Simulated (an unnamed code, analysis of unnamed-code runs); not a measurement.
# NaMnF4 (P2_1/c): a line between two Mn sites for an added electron

Question: does an added electron stay on the Mn atom where it is started in NaMnF4 (P2_1/c), and if so, how high is the barrier for a hop to another Mn site nearby? Model: a cell of 48 host atoms.

Main program and level: unnamed code; plane-wave PAW DFT, PBEsol+U; relaxation of all atoms of a supercell at fixed charge in a uniform background.

Most raw output is cut from this account.

**1. The structure**

The cell holds 48 atoms: 8 Na, 8 Mn and 32 F. Its edges and angles: a = 10.617 Å, b = 8.381 Å, c = 10.617 Å, α = 106.0°, β = 124.9°, γ = 105.5°. It derives from NaMnF4 (space group P2_1/c). Nearest the centre at fractional (0.250, 0.250, 1.000): F33 at 1.78 Å, F41 at 1.78 Å, F37 at 2.29 Å, F45 at 2.29 Å, F29 at 2.38 Å, F21 at 2.38 Å, Mn11 at 2.46 Å, Mn9 at 2.46 Å.

Hubbard terms: Mn d 4.5 eV. They were chosen, not fitted, to curb self-interaction in the shells named, the trial site's among them. The two sites are Mn11 and Mn9. The cell's shortest repeat is 8.4 Å. The host's moments were started antiferromagnetic in the unit cell, high spin; both sites carry the same spin direction.

**2. The cell without the carrier**

The neutral cell is relaxed first, from small random displacements, so that bond lengths and moments with the carrier can be set beside those of a relaxed cell without it.

File neutral.relax/input.yaml:

```yaml
crystal:
  lattice:
    - [-7.6494262, 4.91336329, 5.483466]
    - [3.92179735, -4.91336591, 5.54236043]
    - [7.64942415, 4.91336352, -5.48346905]
  atoms:
    - { symbol: Na, position: [0.25, 0.25, 0.5] }
    - { symbol: Na, position: [0.25, 0.75, 0.0] }
    - { symbol: Na, position: [0.75, 0.25, 0.0] }
    - { symbol: Na, position: [0.75, 0.75, 0.5] }
    - { symbol: Na, position: [0.25, 0.0, 0.75] }
    - { symbol: Na, position: [0.25, 0.5, 0.25] }
    - { symbol: Na, position: [0.75, 0.0, 0.25] }
    - { symbol: Na, position: [0.75, 0.5, 0.75] }
[... 36 atom lines left out ...]
    - { symbol: F, position: [0.212372, 0.016847, 0.069453] }
    - { symbol: F, position: [0.212372, 0.516847, 0.569453] }
    - { symbol: F, position: [0.712372, 0.016847, 0.569453] }
    - { symbol: F, position: [0.712372, 0.516847, 0.069453] }
basis:
  ecutwfc: 420
  xc_grid: 2
hamiltonian:
  xc: pbesol
  hubbard: { sites: [{ species: Mn, l: d, u_eff: 4.5 }] }
kpoints:
  mp_grid: { grid: [1, 1, 1] }
magnetization:
  spin_polarized: true
  initial_magnetization: 0
  spin_locking: { lock_magnetization: hard }
scf:
  occupations: { method: fermi_dirac, width: 0.01 }
  max_iter: 120
  lower_state_search: "off"
output:
  forces: true
relax:
  f_tol: 0.02
  max_steps: 70
  random_displacement: { amplitude: 0.04, seed: 2532 }
checkpoint:
  write: "../neutral.relax.run"
  compress: false
  write_wavefunctions: true
  write_every: 100000
```

Command:

```
dft run input.yaml --threads 4 --pin off --max-ram 9420MiB --backend cpu --events-out ev --progress --plain --runs-dir out
```

Run time: 46 s. Hardware: 4 threads of Arm Neoverse V1, shared host; peak memory 1.3 GiB.

The largest displacement from an ideal site is 0.008 Å.

**3. The electron on the first site**

The nearest neighbour or neighbours of the site start displaced and the site's starting moment is changed by the carrier's spin, since a carrier doesn't trap itself in the undistorted lattice.

File A.relax/input.yaml:

```yaml
crystal:
  lattice:
    - [-7.6494262, 4.91336329, 5.483466]
    - [3.92179735, -4.91336591, 5.54236043]
    - [7.64942415, 4.91336352, -5.48346905]
  atoms:
    - { symbol: Na, position: [0.25005, 0.250678, 0.499976] }
    - { symbol: Na, position: [0.249997, 0.750728, -6.0e-05] }
    - { symbol: Na, position: [0.750144, 0.250683, -3.0e-05] }
    - { symbol: Na, position: [0.750179, 0.750744, 0.500047] }
    - { symbol: Na, position: [0.250149, 0.000725, 0.750007] }
    - { symbol: Na, position: [0.25009, 0.500732, 0.249971] }
    - { symbol: Na, position: [0.750008, 0.000678, 0.249833] }
    - { symbol: Na, position: [0.750065, 0.500689, 0.749973] }
[... 36 atom lines left out ...]
    - { symbol: F, position: [0.196697, 0.004713, 0.059056] }
    - { symbol: F, position: [0.212314, 0.517165, 0.568672] }
    - { symbol: F, position: [0.71234, 0.017145, 0.568653] }
    - { symbol: F, position: [0.712374, 0.517147, 0.068812] }
total_charge: -1
basis:
  ecutwfc: 420
  xc_grid: 2
hamiltonian:
  xc: pbesol
  hubbard: { sites: [{ species: Mn, l: d, u_eff: 4.5 }] }
kpoints:
  mp_grid: { grid: [1, 1, 1] }
magnetization:
  spin_polarized: true
  initial_magnetization: 1
  spin_locking: { lock_magnetization: hard }
scf:
  occupations: { method: fermi_dirac, width: 0.01 }
  max_iter: 120
  lower_state_search: "off"
output:
  forces: true
relax:
  f_tol: 0.015
  max_steps: 70
  escape_saddle: false
checkpoint:
  write: "../A.relax.run"
  compress: false
  write_wavefunctions: true
  write_every: 100000
```

Run time: 62 s. Hardware: 4 threads; peak memory 1.3 GiB; 3.9 min of CPU time.

Step by step:

```csv
step,energy less that of the first step (eV),largest force component (eV/Å)
1,0.0000,0.7963
2,-0.1425,0.4256
3,-0.2515,0.2105
4,-0.2845,0.0573
5,-0.2877,0.0198
6,-0.2896,0.0109
```

The atoms that moved most (Å):

| atom | dx | dy | dz | length |
| --- | --- | --- | --- | --- |
| F25 | -0.043 | -0.089 | 0.063 | 0.117 |
| F19 | 0.043 | 0.088 | -0.063 | 0.117 |
| F33 | -0.080 | -0.017 | 0.083 | 0.116 |
| F43 | 0.079 | 0.017 | -0.083 | 0.116 |
| F48 | -0.068 | -0.037 | 0.065 | 0.101 |
| F38 | 0.068 | 0.036 | -0.064 | 0.100 |
| Na3 | 0.067 | 0.012 | -0.042 | 0.080 |
| Na1 | -0.067 | -0.013 | 0.042 | 0.080 |

The moves above count from the input, in which the site's nearest neighbours were already displaced; the distances below compare with the cell without the carrier.

Distances from Mn11 without and with the electron:

| atom | without (Å) | with (Å) |
| --- | --- | --- |
| F23 | 1.83 | 2.01 |
| F29 | 1.83 | 2.01 |
| F33 | 1.88 | 2.09 |
| F43 | 1.88 | 2.09 |
| F39 | 2.21 | 2.27 |
| F45 | 2.21 | 2.27 |

The largest changes of the moments are 0.85 μB on Mn11, 0.03 μB on F29 and 0.03 μB on F23. The largest part sits on the chosen site.

**4. The electron on the second site**

The same start is made on the second site, to get the end of the hop.

File B.relax/input.yaml:

```yaml
crystal:
  lattice:
    - [-7.6494262, 4.91336329, 5.483466]
    - [3.92179735, -4.91336591, 5.54236043]
    - [7.64942415, 4.91336352, -5.48346905]
  atoms:
    - { symbol: Na, position: [0.25005, 0.250678, 0.499976] }
    - { symbol: Na, position: [0.249997, 0.750728, -6.0e-05] }
[... 18 atom lines left out ...]
    - { symbol: F, position: [0.021134, 0.027599, 0.671747] }
[... 7 atom lines left out ...]
    - { symbol: F, position: [0.480481, 0.460241, 0.323423] }
[... 3 atom lines left out ...]
    - { symbol: F, position: [0.447698, 0.267234, 0.054176] }
[... 3 atom lines left out ...]
    - { symbol: F, position: [0.303462, 0.496858, 0.940977] }
[... 3 atom lines left out ...]
    - { symbol: F, position: [0.055489, 0.232767, 0.958087] }
[... 3 atom lines left out ...]
    - { symbol: F, position: [0.212342, 0.017267, 0.068787] }
[... 2 atom lines left out ...]
    - { symbol: F, position: [0.712374, 0.517147, 0.068812] }
total_charge: -1
basis:
  ecutwfc: 420
  xc_grid: 2
hamiltonian:
  xc: pbesol
  hubbard: { sites: [{ species: Mn, l: d, u_eff: 4.5 }] }
kpoints:
  mp_grid: { grid: [1, 1, 1] }
magnetization:
  spin_polarized: true
  initial_magnetization: 1
  spin_locking: { lock_magnetization: hard }
scf:
  occupations: { method: fermi_dirac, width: 0.01 }
  max_iter: 120
  lower_state_search: "off"
output:
  forces: true
relax:
  f_tol: 0.015
  max_steps: 70
  escape_saddle: false
checkpoint:
  write: "../B.relax.run"
  compress: false
  write_wavefunctions: true
  write_every: 100000
```

Elapsed: 62 s, on 4 threads; peak memory 1.3 GiB; 3.9 min of CPU time.

Distances from Mn9 without and with the electron:

| atom | without (Å) | with (Å) |
| --- | --- | --- |
| F31 | 1.83 | 2.01 |
| F21 | 1.83 | 2.01 |
| F41 | 1.88 | 2.09 |
| F35 | 1.88 | 2.09 |
| F47 | 2.21 | 2.27 |
| F37 | 2.21 | 2.27 |

The largest changes of the moments are 0.85 μB on Mn9, 0.03 μB on F21 and 0.03 μB on F31. The largest part sits on the chosen site.

**5. Points on the line between the two structures**

All atoms move on the straight line between the two relaxed structures, 3.66 amu^1/2 Å long in mass-weighted terms. Each point starts from the state of the point before, once from either end, so that both localised states can be followed; the midpoint is also started with the carrier shared.

File A.x0500/input.yaml:

```yaml
crystal:
  lattice:
    - [-7.6494262, 4.91336329, 5.483466]
    - [3.92179735, -4.91336591, 5.54236043]
    - [7.64942415, 4.91336352, -5.48346905]
  atoms:
    - { symbol: Na, position: [0.250065, 0.2507, 0.49997] }
    - { symbol: Na, position: [0.250065, 0.750704, -3.0e-05] }
[... 18 atom lines left out ...]
    - { symbol: F, position: [0.018004, 0.029236, 0.671004] }
[... 7 atom lines left out ...]
    - { symbol: F, position: [0.482148, 0.47218, 0.328961] }
[... 3 atom lines left out ...]
    - { symbol: F, position: [0.448618, 0.269379, 0.044841] }
[... 3 atom lines left out ...]
    - { symbol: F, position: [0.289823, 0.48747, 0.93139] }
[... 3 atom lines left out ...]
    - { symbol: F, position: [0.051507, 0.232034, 0.955101] }
[... 3 atom lines left out ...]
    - { symbol: F, position: [0.210316, 0.013946, 0.068557] }
[... 2 atom lines left out ...]
    - { symbol: F, position: [0.713778, 0.517545, 0.064962] }
total_charge: -1
basis:
  ecutwfc: 420
  xc_grid: 2
hamiltonian:
  xc: pbesol
  hubbard: { sites: [{ species: Mn, l: d, u_eff: 4.5 }] }
kpoints:
  mp_grid: { grid: [1, 1, 1] }
magnetization:
  spin_polarized: true
  initial_magnetization: 1
  spin_locking: { lock_magnetization: hard }
scf:
  occupations: { method: fermi_dirac, width: 0.01 }
  max_iter: 120
  lower_state_search: "off"
output:
  forces: true
  eigenvalues: true
  eigenstates: { localisation: true }
  write_density: true
  write_potential: true
  volumetric_format: npy
checkpoint:
  read: "../A.x0375.run"
  write: "../A.x0500.run"
  compress: false
  write_wavefunctions: true
  write_every: 100000
```

Run time: 19 s. Hardware: 4 threads; peak memory 1.3 GiB; 70 s of CPU time.

From eigenstates.tsv, first k-point; energies on the run's zero. The participation number counts the atoms that a state is spread over, of 48; bands count from 0.

| spin | band | energy (eV) | occupation | participation | largest share on | share |
| --- | --- | --- | --- | --- | --- | --- |
| down | 202 | 1.353 | 1.00 | 14.5 | F23 | 0.12 |
| down | 203 | 1.396 | 1.00 | 18.7 | F18 | 0.07 |
| down | 204 | 1.984 | 1.00 | 18.6 | Mn13 | 0.09 |
| down | 205 | 2.032 | 1.00 | 17.3 | Mn15 | 0.10 |
| down | 206 | 2.092 | 1.00 | 16.2 | Mn13 | 0.10 |
| down | 207 | 2.192 | 1.00 | 16.3 | Mn15 | 0.10 |
| down | 208 | 4.869 | 0.00 | 9.3 | Mn15 | 0.16 |
| down | 209 | 4.900 | 0.00 | 9.6 | Mn15 | 0.16 |
| down | 210 | 4.919 | 0.00 | 9.3 | Mn13 | 0.16 |
| down | 211 | 4.921 | 0.00 | 9.6 | Mn13 | 0.16 |
| down | 212 | 6.951 | 0.00 | 2.7 | Mn12 | 0.43 |
| up | 204 | 1.904 | 1.00 | 7.0 | F21 | 0.16 |
| up | 205 | 1.913 | 1.00 | 7.4 | F23 | 0.15 |
| up | 206 | 2.265 | 1.00 | 6.8 | Mn9 | 0.25 |
| up | 207 | 2.306 | 1.00 | 7.8 | Mn11 | 0.23 |
| up | 208 | 4.326 | 0.67 | 5.3 | Mn9 | 0.29 |
| up | 209 | 4.340 | 0.33 | 5.3 | Mn9 | 0.29 |
| up | 210 | 4.818 | 0.00 | 4.8 | Mn12 | 0.31 |
| up | 211 | 4.829 | 0.00 | 4.8 | Mn10 | 0.31 |
| up | 212 | 7.052 | 0.00 | 5.4 | Mn13 | 0.22 |
| up | 213 | 7.074 | 0.00 | 5.4 | Mn15 | 0.22 |
| up | 214 | 7.085 | 0.00 | 5.4 | Mn13 | 0.21 |

Spin density in the ac plane at fractional y = 0.250, through the centre, with atoms of Na and Mn and F within 0.45 Å of it.

Ten even steps from '0' (-0.1 e/Å³) to '9' (6.8 e/Å³), each cell a mean:
```
000000000000000000000000000000
000000000000000000000000000000
000000000000000000000000000000
000000000000000000000000000000
331000000000000000000000000001
951000000000000000000000000015
510000000000000000000000000027
000000000000000000000000000011
000000000000000000000000000000
000000000000000000000000000000
000000000000000000000000000000
000000000000000000000000000000
000000000000000000000000000000
000000000000000000000000000000
000000000000000000000000000000
000000000000000000000000000000
000000000000001331000000000000
000000000000015951000000000000
000000000000027510000000000000
000000000000011000000000000000
000000000000000000000000000000
000000000000000000000000000000
000000000000000000000000000000
000000000000000000000000000000
```
Columns run along a (10.6 Å), rows up along c (10.6 Å). Atoms in or near the plane, at fractional coordinates: Na at (0.25, 0.50), Na at (0.75, 0.00), Mn at (0.00, 0.75), Mn at (0.50, 0.25), F at (0.14, 0.23), F at (0.64, 0.73), F at (0.36, 0.77), F at (0.86, 0.27), F at (0.45, 0.04), F at (0.95, 0.54), F at (0.05, 0.96), F at (0.55, 0.46).

Electrostatic potential energy in the ac plane at fractional y = 0.250, through the centre, with atoms of Na and Mn and F within 0.45 Å of it. With pseudopotentials it is smooth inside the atoms' cores, unlike the true potential.

Ten even steps from '0' (-44 eV) to '9' (10 eV), each cell a mean:
```
510399999996579999986002799999
313799999999999999986568999998
668899999999999999998899999999
655789999999999999999999999998
002689999965799999974489999974
003799999512799999621599999730
027999997225999998424899998500
479999998689999999789999998522
899999999999999999999999998777
699999988789999999999999999854
699999842379999999899999998311
999998300389999963379999995114
999986002799999510399999996579
999986568999998313799999999999
999998899999999668899999999999
999999999999998655789999999999
999974489999974002689999965799
999621599999730003799999512799
998424899998500027999997225999
999789999998522479999998689999
999999999998777899999999999999
999999999999854699999988789999
999899999998311699999842379999
963379999995114999998300389999
```
Columns run along a (10.6 Å; values clipped at the 3rd and 97th percentile), rows up along c (10.6 Å). Atoms in or near the plane, at fractional coordinates: Na at (0.25, 0.50), Na at (0.75, 0.00), Mn at (0.00, 0.75), Mn at (0.50, 0.25), F at (0.14, 0.23), F at (0.64, 0.73), F at (0.36, 0.77), F at (0.86, 0.27), F at (0.45, 0.04), F at (0.95, 0.54), F at (0.05, 0.96), F at (0.55, 0.46).

Valence density in the ac plane at fractional y = 0.250, through the centre, with atoms of Na and Mn and F within 0.45 Å of it. It is the smooth field of the valence electrons, not physical close to the nuclei.

Ten steps, logarithmic in the rise over the least value, from '0' (0 e/Å³) to '9' (22 e/Å³), each cell a mean:
```
578630000024542000004886200001
676310000012110000003541000013
442100000000000000001110000012
333100000012210000012221000011
775200000245420000245531000024
985100002576410001477520000158
862000014675200013575310001379
420000013431000012432000001356
210000011100000001110000001123
420000012210000000110000001355
410000257620000012321000003687
200001699610000246631000025775
000004886200001578630000024542
000003541000013676310000012110
000001110000012442100000000000
000012221000011333100000012210
000245531000024775200000245420
001477520000158985100002576410
013575310001379862000014675200
012432000001356420000013431000
001110000001123210000011100000
000110000001355420000012210000
012321000003687410000257620000
246631000025775200001699610000
```
Columns run along a (10.6 Å), rows up along c (10.6 Å). Atoms in or near the plane, at fractional coordinates: Na at (0.25, 0.50), Na at (0.75, 0.00), Mn at (0.00, 0.75), Mn at (0.50, 0.25), F at (0.14, 0.23), F at (0.64, 0.73), F at (0.36, 0.77), F at (0.86, 0.27), F at (0.45, 0.04), F at (0.95, 0.54), F at (0.05, 0.96), F at (0.55, 0.46).

Free energies from the first end:

| started from | fraction | energy (eV) | moment change on Mn11 (μB) | on Mn9 (μB) |
| --- | --- | --- | --- | --- |
| first site | 0 | 0.000 | 0.85 | 0.00 |
| first site | 0.125 | 0.042 | 0.80 | 0.07 |
| first site | 0.25 | 0.096 | 0.70 | 0.22 |
| first site | 0.375 | 0.128 | 0.59 | 0.35 |
| first site | 0.5 | 0.139 | 0.48 | 0.48 |
| first site | 0.625 | 0.128 | 0.35 | 0.59 |
| second site | 0.875 | 0.042 | 0.07 | 0.80 |
| second site | 0.75 | 0.096 | 0.22 | 0.70 |
| second site | 0.625 | 0.128 | 0.36 | 0.59 |
| second site | 0.5 | 0.139 | 0.48 | 0.48 |
| second site | 0.375 | 0.128 | 0.59 | 0.36 |
| shared | 0.5 | 0.139 | 0.48 | 0.48 |
| second site | 1 | 0.000 | 0.00 | 0.85 |

**6. Results**

```json
{
 "distance of the two sites without the carrier": "4.91 Å"
}
```

**Reading.** The highest point of the line lies 0.14 eV above the first end, but there the electron is shared along a chain of sites and their images, so this is no barrier of a single pair, which may be higher, and the image-charge term need not cancel. The second site lies about half a repeat away: the first meets it and its image at 4.91 and 4.91 Å, so the cell models a chain, and nothing is concluded on the coupling of a single pair. A shorter hop, 3.81 Å to Mn15 (opposite spin), was not computed. No run compares the localised electron with one spread in the band, so its binding is unknown. The magnetic order was assumed and need not be the ground state. The total moment is locked, so a carrier of the other spin direction was not tried. The program's search for lower electronic states was switched off in all runs, so that each state is followed; none is shown to be the lowest at its structure. No image-charge correction is applied; it nearly cancels along the line while the charge stays localised. Keep in mind: sampling at the zone centre alone can move energies of charged and open-shell states by tenths of an eV or more in cells of this size; the images are only 8.4 Å apart; gap and trapping depend on the U chosen (Mn d 4.5 eV).

[Logs are printed without paths, hosts, clocks, repeated set-up lines and the standing remarks that a program may print on its own settings, such as how far it seeks lower states.]

[Hosts, paths, dates, database ids (printed as entryN), source tags and the programs' standing remarks are cut or masked in the printed files.]
